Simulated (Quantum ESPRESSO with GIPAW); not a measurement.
# 19F shielding of CaF2 (Fluorite) under strain

GIPAW runs (PBEsol, plane-wave PAW from pslibrary 1.0.0 recipes, cutoffs 55 and 330 Ry, one 6×6×6 mesh for all shielding runs; Quantum ESPRESSO with GIPAW, a patched development version; no spin-orbit coupling, no macroscopic shape term) on CaF2 (Fluorite), space group Fm-3m before straining. The cell below is strained equally along all axes, and the atoms keep their fractional coordinates.

```xyz
3
Lattice="0.0000 2.7310 2.7310 2.7310 0.0000 2.7310 2.7310 2.7310 0.0000" Properties=species:S:1:pos:R:3 pbc="T T T"
Ca    0.0000    0.0000    0.0000
F     4.0965    4.0965    4.0965
F     1.3655    1.3655    1.3655
```

The cell is an entry of the Crystallography Open Database.

The bonds are those of F (atom 2; bound to Ca4). One row is withheld.

```
strain (%)  mean bond (Å)  σ_iso Ca (ppm)  σ_iso F (ppm)
      -1.5         2.3296         1112.31         194.77
    -1.125         2.3385         1115.85         197.01
     -0.75         2.3474         1119.33         199.21
         0         2.3651         1126.15         203.54
    +0.375         2.3740         1129.47         205.65
     +0.75         2.3829               ?              ?
      +1.5         2.4006         1139.26         211.84
```

**Task.** Fit σ_iso of F against strain, judge whether a straight line is enough, and predict the withheld row at +0.75 %.

1. With n = 6: Σx = -1.500, Σy = 1212.02, Σx² = 6.4688, Σxy = -268.320.

2. Slope b = (nΣxy − ΣxΣy)/(nΣx² − (Σx)²) = 5.69 ppm per %, intercept a = (Σy − bΣx)/n = 203.43 ppm.

3. Residuals (run less line), in the order of the table: -0.12, -0.01, +0.05, +0.11, +0.09, -0.12 ppm. They bend in one sense; the largest is 0.7 % of the range of σ, so a line serves for most purposes and a parabola takes up the rest: σ = 203.54 + 5.689 x − 0.102 x², with residuals of 0.01 ppm or less.

4. At +0.75 % (inside the fitted range) the line gives 207.70 ppm and the parabola 207.75 ppm.

5. The run gives:

```
strain (%)  mean bond (Å)  σ_iso Ca (ppm)  σ_iso F (ppm)
     +0.75         2.3829         1132.78         207.74
```

Prediction less run: the line misses by -0.04 ppm, the parabola by +0.01 ppm. By the parabola, a strain of +1 % changes σ of F by +5.59 ppm and one of −1 % by -5.79 ppm; the mean slope is +5.69 ppm per %, or 2.4 ppm for 0.01 Å of mean bond length. The shift moves the opposite way, scaled by the slope of a reference line. Over the table σ of Ca goes from 1112.31 to 1139.26 ppm. Zero strain is the database's lattice, not this functional's rest cell, and neither cutoff nor mesh was tested for the slopes. The omitted shape term, common to all sites, changes with strain too. This build of gipaw.x prints that it is not audited and that its numbers are no references by themselves.

Wall times in the study that this comes from, which may hold more runs than are used here (PBEsol, CaF2, 3 atoms, k-mesh 6×6×6, cutoff 55 Ry), all on 4 MPI ranks of Arm Neoverse V1, shared host:

| program | run | runs | wall time |
| --- | --- | --- | --- |
| Quantum ESPRESSO's pw.x | SCF | 7 | 6.4 to 14 s each |
| Quantum ESPRESSO's gipaw.x | NMR shieldings | 6 | 54 to 56 s each |

Each time is that of one step. Some steps read the files of earlier runs, which need not all be listed here.

[Banner, clock, file and message-heading lines were taken out of the pw.x and gipaw.x logs.]

[Logs are printed without paths, hosts, clocks, repeated set-up lines and the standing remarks that a program may print on its own settings, such as how far it seeks lower states.]

[Hosts, paths, dates, database ids (printed as entryN), source tags and the programs' standing remarks are cut or masked in the printed files.]

[This study's Quantum ESPRESSO runs used a patched development version (8.0dev).]
